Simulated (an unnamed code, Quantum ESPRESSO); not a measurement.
# Li2Se (Fm-3m): third-order response, part 2 of 3

Aim: Raman and infrared lines of Li2Se (Fm-3m).

Quantum ESPRESSO 8.0 development, patched; DFT LDA, scalar-relativistic, plane waves, PseudoDojo norm-conserving pseudopotentials.

So far. Step 2 (A probe with smearing): A gap of 2.8 eV opens on this mesh, so the crystal is taken as an insulator; the start stands at -2.9 GPa. The relaxed cell has a = 5.838 Å (conventional setting).

**5. Ground state**

Perturbation theory inherits every error of the wavefunctions, so the threshold is set near the limit of the arithmetic. With a gap, occupations are fixed, which also allows the response to an electric field.

Contents of scf.in:

```
 &control
    calculation='scf',
    prefix='x',
    outdir='./tmp',
    pseudo_dir='./pseudo',
    tprnfor=.true.,
    tstress=.true.,
 /
 &system
    ibrav=0,
    nat=3,
    ntyp=2,
    ecutwfc=78.0,
    occupations='fixed',
    nbnd=13,
 /
 &electrons
    conv_thr=1.0d-12,
    mixing_beta=0.7,
    electron_maxstep=100,
 /
ATOMIC_SPECIES
 Li      6.9400  Li.upf
 Se     78.9710  Se.upf
CELL_PARAMETERS angstrom
    -2.918808682    0.000000000    2.918808682
     0.000000000    2.918808682    2.918808682
    -2.918808682    2.918808682    0.000000000
ATOMIC_POSITIONS crystal
 Li     0.750000000   0.750000000   0.750000000
 Li     0.250000000   0.250000000   0.250000000
 Se     0.000000000   0.000000000   0.000000000
K_POINTS automatic
 8 8 8 0 0 0
```

Started as:

```bash
> OMP_NUM_THREADS=1 mpirun -n 4 pw.x -nk 4 -in scf.in > scf.out
```

What it wrote:

```text
[banners, grids, parts of the stress and lines that vanish by symmetry left out]
[banner, memory and clock lines left out]
Program PWSCF v.8.0dev

[...]
kinetic-energy cutoff     =      78.0000  Ry
     charge density cutoff     =     312.0000  Ry
     scf convergence threshold =      1.0E-12
[...]
Exchange-correlation= SLA-PW-NOGX-NOGC
                           (   1   4   0   0   0   0   0)
[...]
48 Sym. Ops., with inversion, found
[...]
number of k points=    29
[...]
End of self-consistent calculation
[...]
highest occupied, lowest unoccupied level (ev):     4.1012    6.8413
!    total energy              =    -271.11504390 Ry
[...]
convergence has been achieved in  12 iterations
[...]
atom    1 type  1   force =    -0.00000000   -0.00000000   -0.00000000
     atom    2 type  1   force =     0.00000000    0.00000000    0.00000000
     atom    3 type  2   force =    -0.00000000    0.00000000   -0.00000000
     Total force =     0.000000     Total SCF correction =     0.000000
[...]
total   stress  (Ry/bohr**3)                   (kbar)     P=       -0.34
[...]
XML data file, charge density, pseudopotentials, collected wavefunctions
```

Read from the output:

```yaml
pressure: -0.034 GPa
```

The cell stands at -0.034 GPa, close enough for phonons.

**6. Linear response at Γ**

At q = 0 one unit cell holds all displacements; symmetry groups them into irreducible representations that are solved one by one. The response to a field gives ε∞ and the Born charges, which polar modes need. Third-order response adds the Raman tensors.

Contents of ph.in:

```
phonons
 &inputph
    prefix='x',
    outdir='./tmp',
    fildyn='g.dyn',
    tr2_ph=1.0d-18,
    epsil=.true.,
    lraman=.true.,
    elop=.true.,
 /
0.000000000000 0.000000000000 0.000000000000
```

Started as:

```bash
> OMP_NUM_THREADS=1 mpirun -n 4 ph.x -nk 4 -in ph.in > ph.out
```

What it wrote:

```text
[banners, grids, parts of the stress and lines that vanish by symmetry left out]
[banner, memory and clock lines left out]
Program PHONON v.8.0dev

[...]
(   1q-points):
[...]
Exchange-correlation= PW
                           (   1   4   0   0   0   0   0)
[...]
kinetic-energy cut-off    =      78.0000  Ry
     charge density cut-off    =     312.0000  Ry
     convergence threshold     =      1.0E-18
[...]
Exchange-correlation= PW
                           (   1   4   0   0   0   0   0)
[...]
q = (   0.0000000   0.0000000   0.0000000 )
     49 Sym.Ops. (with q -> -q+G )
     G cutoff =  480.8768  (  30923 G-vectors)     FFT grid: ( 45, 45, 45)
     number of k points=    29
[...]
Mode symmetry, O_h (m-3m)  point group:
[...]
Dielectric constant
[...]
End of electric fields calculation
          Dielectric constant in cartesian axis
          (       4.451573341      -0.000000000       0.000000000 )
          (      -0.000000000       4.451573341      -0.000000000 )
          (       0.000000000      -0.000000000       4.451573341 )
          Effective charges (d Force / dE) in cartesian axis without acoustic sum rule applied (asr)
           atom    1  Li    Mean Z*:        0.91821
      Ex  (        0.91821       -0.00000        0.00000 )
      Ey  (       -0.00000        0.91821        0.00000 )
      Ez  (        0.00000        0.00000        0.91821 )
           atom    2  Li    Mean Z*:        0.91821
      Ex  (        0.91821       -0.00000       -0.00000 )
      Ey  (       -0.00000        0.91821       -0.00000 )
      Ez  (       -0.00000       -0.00000        0.91821 )
           atom    3  Se    Mean Z*:       -1.83664
      Ex  (       -1.83664       -0.00000       -0.00000 )
      Ey  (       -0.00000       -1.83664        0.00000 )
      Ez  (       -0.00000        0.00000       -1.83664 )
          Effective charges Sum: Mean:       -0.00021
[...]
Effective charges (d Force / dE) in cartesian axis with asr applied:
           atom    1  Li    Mean Z*:        0.91828
[...]
atom    2  Li    Mean Z*:        0.91828
[...]
atom    3  Se    Mean Z*:       -1.83657
[...]
Dielectric constant from finite-differences
          (       4.451584413      -0.000000000      -0.000000000 )
          (      -0.000000000       4.451584413       0.000000000 )
          (      -0.000000000       0.000000000       4.451584413 )
[...]
(      -0.000000000       0.000000000      -0.000000000 )
          (      -0.000000000      -0.000000000      -0.000000000 )
          (       0.000000000       0.000000000       0.000000000 )
          (      -0.000000000       0.000000000      -0.000000000 )
          (      -0.000000000      -0.000000000      -0.000000000 )
          (      -0.000000000      -0.000000000      -0.000000000 )
          (       0.000000000      -0.000000000       0.000000000 )
          (      -0.000000000      -0.000000000       0.000000000 )
[...]
(       0.000000000       0.000000000      -0.000000000 )
          (      -0.000000000      -0.000000000       0.000000000 )
          (       0.000000000       0.000000000      -0.000000000 )
          (      -0.000000000      -0.000000000       0.000000000 )
          (      -0.000000000       0.000000000      -0.000000000 )
[...]
Representation #   1 modes #   1   2   3
[...]
End of self-consistent calculation
     Convergence has been achieved
     Representation #   2 modes #   4   5   6
[...]
End of self-consistent calculation
     Convergence has been achieved
     Representation #   3 modes #   7   8   9
[...]
End of self-consistent calculation
     Convergence has been achieved
[...]
Dielectric constant in cartesian axis
          (       4.451573341      -0.000000000       0.000000000 )
          (      -0.000000000       4.451573341      -0.000000000 )
          (       0.000000000      -0.000000000       4.451573341 )
          Effective charges (d Force / dE) in cartesian axis without acoustic sum rule applied (asr)
           atom    1  Li    Mean Z*:        0.91821
      Ex  (        0.91821       -0.00000        0.00000 )
      Ey  (       -0.00000        0.91821        0.00000 )
      Ez  (        0.00000        0.00000        0.91821 )
           atom    2  Li    Mean Z*:        0.91821
      Ex  (        0.91821       -0.00000       -0.00000 )
      Ey  (       -0.00000        0.91821       -0.00000 )
      Ez  (       -0.00000       -0.00000        0.91821 )
           atom    3  Se    Mean Z*:       -1.83664
      Ex  (       -1.83664       -0.00000       -0.00000 )
      Ey  (       -0.00000       -1.83664        0.00000 )
      Ez  (       -0.00000        0.00000       -1.83664 )
          Effective charges Sum: Mean:       -0.00021
[...]
Effective charges (d Force / dE) in cartesian axis with asr applied:
           atom    1  Li    Mean Z*:        0.91828
[...]
atom    2  Li    Mean Z*:        0.91828
[...]
atom    3  Se    Mean Z*:       -1.83657
[...]
q = (    0.000000000   0.000000000   0.000000000 )
[...]
freq (    1) =       0.099116 [THz] =       3.306164 [cm-1]
     freq (    2) =       0.099116 [THz] =       3.306164 [cm-1]
     freq (    3) =       0.099116 [THz] =       3.306164 [cm-1]
     freq (    4) =       9.157922 [THz] =     305.475384 [cm-1]
     freq (    5) =       9.157922 [THz] =     305.475384 [cm-1]
     freq (    6) =       9.157922 [THz] =     305.475384 [cm-1]
     freq (    7) =      11.014258 [THz] =     367.396102 [cm-1]
     freq (    8) =      11.014258 [THz] =     367.396102 [cm-1]
     freq (    9) =      11.014258 [THz] =     367.396102 [cm-1]
[...]
Mode symmetry, O_h (m-3m)  point group:
     freq (   1-   3) =          3.3  [cm-1]   --> T_1u G_15  G_4- I
     freq (   4-   6) =        305.5  [cm-1]   --> T_1u G_15  G_4- I
     freq (   7-   9) =        367.4  [cm-1]   --> T_2g G_25' G_5+ R
```

Read from the output:

```yaml
miss_of_the_charge_sum_rule: 2.20e-4 e
largest_acoustic_frequency_at_the_zone_centre_before_the_sum_rule: 3.31 cm⁻¹
highest_optical_zone_centre_mode_no_lo_to_term: 367.4 cm⁻¹
lowest_optical_zone_centre_mode: 305.5 cm⁻¹
mean_high_frequency_dielectric_constant: 4.452
largest_born_charge_in_size_third_of_the_trace: 1.837 e
```

Born charge (rows field, columns displacement), before the sum rule (e), principal values of the symmetric part by kind of site:

```
atom  atoms with these values    low  middle   high   mean
 Li1                        2   0.92    0.92   0.92   0.92
 Se3                        1  -1.84   -1.84  -1.84  -1.84
```

In full for Li1:

```
0.92 0.00 0.00
0.00 0.92 0.00
0.00 0.00 0.92
```

High-frequency dielectric tensor:

```
4.45 0.00 0.00
0.00 4.45 0.00
0.00 0.00 4.45
```

The acoustic modes at Γ come out as far as 3.3 cm⁻¹ from zero, where they should vanish, a small numerical error; the Born charges miss their sum rule by 2.2e-4 e, which is good.

**7. Zone-centre analysis**

A rigid shift of the crystal must cost nothing, but grids and finite bases break this; the acoustic sum rule is imposed before the matrix is diagonalised again. With Born charges the intensities follow, and the static dielectric tensor.

Contents of dynmat.in:

```
 &input
    fildyn='g.dyn',
    asr='simple',
    fileig='dynmat.eig',
    lperm=.true.,
 /
```

Started as:

```bash
> dynmat.x -in dynmat.in > dynmat.out
```

What it wrote:

```text
[banner, memory and clock lines left out]
Program DYNMAT v.8.0dev

     Reading Dynamical Matrix from file g.dyn
     ...Force constants read
     ...epsilon and Z* read
     ...Raman cross sections read
     A direction for q was not specified:TO-LO splitting will be absent

     Polarizability (A^3 units)
     multiply by 0.465003 for Clausius-Mossotti correction (not under assume_isolated = 'mt')
        13.660108   -0.000000    0.000000
        -0.000000   13.660108   -0.000000
         0.000000   -0.000000   13.660108

     IR activities are in (D/A)^2/amu units
     Raman activities are in A^4/amu units
     multiply Raman by 0.046754 for Clausius-Mossotti correction (not under assume_isolated = 'mt')

# mode   [cm-1]    [THz]      IR          Raman   depol.fact
    1     -0.00   -0.0000    0.0000         0.0000    0.7485
    2     -0.00   -0.0000    0.0000         0.0000    0.6251
    3      0.00    0.0000    0.0000         0.0000    0.7379
    4    305.48    9.1579    6.5919         0.0000    0.7492
    5    305.48    9.1579    6.5919         0.0000    0.5190
    6    305.48    9.1579    6.5919         0.0000    0.7339
    7    367.40   11.0144    0.0000         8.5881    0.7500
    8    367.40   11.0144    0.0000         8.5881    0.7500
    9    367.40   11.0144    0.0000         8.5881    0.7500

Electronic dielectric permittivity tensor (relative, adimensional)
         4.451573   -0.000000    0.000000
        -0.000000    4.451573   -0.000000
         0.000000   -0.000000    4.451573

 ... with zone-center polar mode contributions
         7.481027   -0.000000    0.000000
        -0.000000    7.481027   -0.000000
         0.000000   -0.000000    7.481027

)
 **************************************************************************
```

Numbers from this step:

| Item | Value |
| --- | --- |
| mean static dielectric constant | 7.481 |

Unit eigenvectors of the mass-weighted matrix after the sum rule; no LO-TO term. The modes at Γ (shares of kinetic energy by element, %):

| mode | frequency (cm⁻¹) | symmetry | Li % | Se % |
| --- | --- | --- | --- | --- |
| 1 | 0.0 | acoustic | 15 | 85 |
| 2 | 0.0 | acoustic | 15 | 85 |
| 3 | 0.0 | acoustic | 15 | 85 |
| 4 | 305.5 | T1u | 85 | 15 |
| 5 | 305.5 | T1u | 85 | 15 |
| 6 | 305.5 | T1u | 85 | 15 |
| 7 | 367.4 | T2g | 100 | 0 |
| 8 | 367.4 | T2g | 100 | 0 |
| 9 | 367.4 | T2g | 100 | 0 |

Displacements in mode 5 (305.5 cm⁻¹), the largest set to 1:
```
Li1  0.00  0.00  1.00
Li2  0.00  0.00  1.00
Se3  0.00  0.00 -0.18
```

Displacements in mode 9 (367.4 cm⁻¹), the largest set to 1:
```
Li1  0.00  0.00  1.00
Li2  0.00  0.00 -1.00
Se3  0.00  0.00  0.00
```

Degenerate modes summed, no LO-TO term. Infrared lines, with heights relative to the strongest:

| position (cm⁻¹) | lines merged | label | IR intensity, relative |
| --- | --- | --- | --- |
| 305 | 3 | T1u | 100 |
| 367 | 3 | T2g | 0.0 |

Degenerate modes summed. Raman lines, with heights relative to the strongest:

```csv
position (cm⁻¹),lines merged,label,"Raman activity, relative"
305,3,T1u,0.0
367,3,T2g,100
```

Static dielectric tensor (ions relaxed, fixed cell):

```
7.48 0.00 0.00
0.00 7.48 0.00
0.00 0.00 7.48
```

The rule moves no optical mode by more than 0.1 cm⁻¹.

**8. Sum rules set otherwise: a sum rule for molecules or wires on a crystal**

This rule also removes rotations, which suits molecules and not a crystal; it is tried to see the harm.

Contents of dynmat.in:

```
 &input
    fildyn='g.dyn',
    asr='zero-dim',
    fileig='dynmat.eig',
    lperm=.true.,
 /
```

Started as:

```bash
> dynmat.x -in dynmat.in > dynmat.out
```

What it wrote:

```text
[banner, memory and clock lines left out]
Program DYNMAT v.8.0dev

     Reading Dynamical Matrix from file g.dyn
     ...Force constants read
     ...epsilon and Z* read
     ...Raman cross sections read
     Warning: this looks like a crystal, not a molecule in a box: use asr = 'crystal'
     The molecule is taken as linear (straight within 1e-3 of its length): two rotations are removed
     Acoustic Sum Rule: || Z*(ASR) - Z*(orig)|| =    2.086367E-04
     Acoustic Sum Rule: ||dyn(ASR) - dyn(orig)||=    1.537509E-01
     Message from routine dynmat:
     WARNING: the charges keep any dipole. Ignore the strengths of the modes set to zero; with q typed a rigid rotation may get a frequency
     A direction for q was not specified:TO-LO splitting will be absent

     Polarizability (A^3 units)
     multiply by 0.465003 for Clausius-Mossotti correction (not under assume_isolated = 'mt')
        13.660108   -0.000000    0.000000
        -0.000000   13.660108   -0.000000
         0.000000   -0.000000   13.660108

     IR activities are in (D/A)^2/amu units
     Raman activities are in A^4/amu units
     multiply Raman by 0.046754 for Clausius-Mossotti correction (not under assume_isolated = 'mt')

# mode   [cm-1]    [THz]      IR          Raman   depol.fact
    1     -0.00   -0.0000    4.9318         1.8887    0.7500
    2     -0.00   -0.0000    0.3575         0.1369    0.7500
    3     -0.00   -0.0000    0.4595         0.1760    0.7500
    4     -0.00   -0.0000    0.2579         0.0988    0.7500
    5      0.00    0.0000    4.1821         1.6016    0.7500
    6    305.54    9.1599    6.5919         0.0000    0.7238
    7    364.02   10.9131    1.4975         6.6372    0.7500
    8    364.02   10.9131    1.4975         6.6372    0.7500
    9    367.40   11.0143    0.0000         8.5881    0.7500

Electronic dielectric permittivity tensor (relative, adimensional)
         4.451573   -0.000000    0.000000
        -0.000000    4.451573   -0.000000
         0.000000   -0.000000    4.451573

 ... with zone-center polar mode contributions
         5.784053   -0.847851   -0.847851
        -0.847851    5.784053    0.847851
        -0.847851    0.847851    5.784053
```

The program raised no error, yet the settings are not those of a careful run.

The fault: a sum rule for molecules or wires on a crystal; 2 optical modes are projected out to zero frequency, as if they were rotations, and the static dielectric tensor is spoilt.

For a crystal the rule has to be 'simple' or 'crystal'.

Zone-centre frequencies as printed; negative means imaginary. Modes:

```
mode  frequency (cm⁻¹)
   1                 0
   2                 0
   3                 0
   4                 0
   5                 0
   6             305.5
   7               364
   8               364
   9             367.4
```

**9. Sum rules set otherwise (asr crystal)**

The rule can be imposed in more than one way; the choices should agree where the raw error is small.

Contents of dynmat.in:

```
 &input
    fildyn='g.dyn',
    asr='crystal',
    fileig='dynmat.eig',
    lperm=.true.,
 /
```

Started as:

```bash
> dynmat.x -in dynmat.in > dynmat.out
```

What it wrote:

```text
[banner, memory and clock lines left out]
Program DYNMAT v.8.0dev

     Reading Dynamical Matrix from file g.dyn
     ...Force constants read
     ...epsilon and Z* read
     ...Raman cross sections read
     Acoustic Sum Rule: || Z*(ASR) - Z*(orig)|| =    2.086367E-04
     Acoustic Sum Rule: ||dyn(ASR) - dyn(orig)||=    1.033469E-04
     A direction for q was not specified:TO-LO splitting will be absent

     Polarizability (A^3 units)
     multiply by 0.465003 for Clausius-Mossotti correction (not under assume_isolated = 'mt')
        13.660108   -0.000000    0.000000
        -0.000000   13.660108   -0.000000
         0.000000   -0.000000   13.660108

     IR activities are in (D/A)^2/amu units
     Raman activities are in A^4/amu units
     multiply Raman by 0.046754 for Clausius-Mossotti correction (not under assume_isolated = 'mt')

# mode   [cm-1]    [THz]      IR          Raman   depol.fact
    1     -0.00   -0.0000    0.0000         0.0000    0.7051
    2      0.00    0.0000    0.0000         0.0000    0.5836
    3      0.00    0.0000    0.0000         0.0000    0.7480
    4    305.54    9.1599    6.5919         0.0000    0.7487
    5    305.54    9.1599    6.5919         0.0000    0.4984
    6    305.54    9.1599    6.5919         0.0000    0.7395
    7    367.40   11.0143    0.0000         8.5881    0.7500
    8    367.40   11.0143    0.0000         8.5881    0.7500
    9    367.40   11.0143    0.0000         8.5881    0.7500

Electronic dielectric permittivity tensor (relative, adimensional)
         4.451573   -0.000000    0.000000
        -0.000000    4.451573   -0.000000
         0.000000   -0.000000    4.451573

 ... with zone-center polar mode contributions
         7.479755    0.000000   -0.000000
         0.000000    7.479755   -0.000000
        -0.000000   -0.000000    7.479755
```

This step gave:

| Item | Value |
| --- | --- |
| mean static dielectric constant | 7.480 |

Zone-centre frequencies as printed; negative means imaginary. Modes:

| mode | frequency (cm⁻¹) |
| --- | --- |
| 1 | 0 |
| 2 | 0 |
| 3 | 0 |
| 4 | 305.5 |
| 5 | 305.5 |
| 6 | 305.5 |
| 7 | 367.4 |
| 8 | 367.4 |
| 9 | 367.4 |

Against the first rule no mode moves by more than 0.1 cm⁻¹.

**10. Modes along a direction of q (1 0 0)**

A longitudinal polar mode sets up a macroscopic field that stiffens it; the term hangs on the direction from which q goes to zero.

Contents of dynmat.in:

```
 &input
    fildyn='g.dyn',
    asr='simple',
    fileig='dynmat.eig',
    q(1)=1.0,
    q(2)=0.0,
    q(3)=0.0,
 /
```

Started as:

```bash
> dynmat.x -in dynmat.in > dynmat.out
```

What it wrote:

```text
[banner, memory and clock lines left out]
Program DYNMAT v.8.0dev

     Reading Dynamical Matrix from file g.dyn
     ...Force constants read
     ...epsilon and Z* read
     ...Raman cross sections read

     Polarizability (A^3 units)
     multiply by 0.465003 for Clausius-Mossotti correction (not under assume_isolated = 'mt')
        13.660108   -0.000000    0.000000
        -0.000000   13.660108   -0.000000
         0.000000   -0.000000   13.660108

     IR activities are in (D/A)^2/amu units
     Raman activities are in A^4/amu units
     multiply Raman by 0.046754 for Clausius-Mossotti correction (not under assume_isolated = 'mt')

# mode   [cm-1]    [THz]      IR          Raman   depol.fact
    1     -0.00   -0.0000    0.0000         0.0000    0.7477
    2     -0.00   -0.0000    0.0000         0.0000    0.5367
    3      0.00    0.0000    0.0000         0.0000    0.7477
    4    305.48    9.1579    6.5919         0.0000    0.7455
    5    305.48    9.1579    6.5919         0.0000    0.4984
    6    367.40   11.0144    0.0000         8.5881    0.7500
    7    367.40   11.0144    0.0000         8.5881    0.7500
    8    367.40   11.0144    0.0000         8.5881    0.7500
    9    396.00   11.8719    6.5919         0.0000    0.7499

[end of the log left out, with the tail of the file of modes that dynmat.x writes under the same name]
```

Read from the output:

- highest mode moved by the LO-TO term: 396 cm⁻¹

Zone-centre frequencies as printed; negative means imaginary. Modes:

```csv
mode,frequency (cm⁻¹)
1,0
2,0
3,0
4,305.5
5,305.5
6,367.4
7,367.4
8,367.4
9,396
```

The field moves one mode, from 306 to 396 cm⁻¹; the others stay.

[end of part 2 of 3]

[Host names and launcher messages were left out of these logs when they were recorded.]

[Logs are printed without paths, hosts, clocks, repeated set-up lines and the standing remarks that a program may print on its own settings, such as how far it seeks lower states.]

[Hosts, paths, dates, database ids (printed as entryN), source tags and the programs' standing remarks are cut or masked in the printed files.]
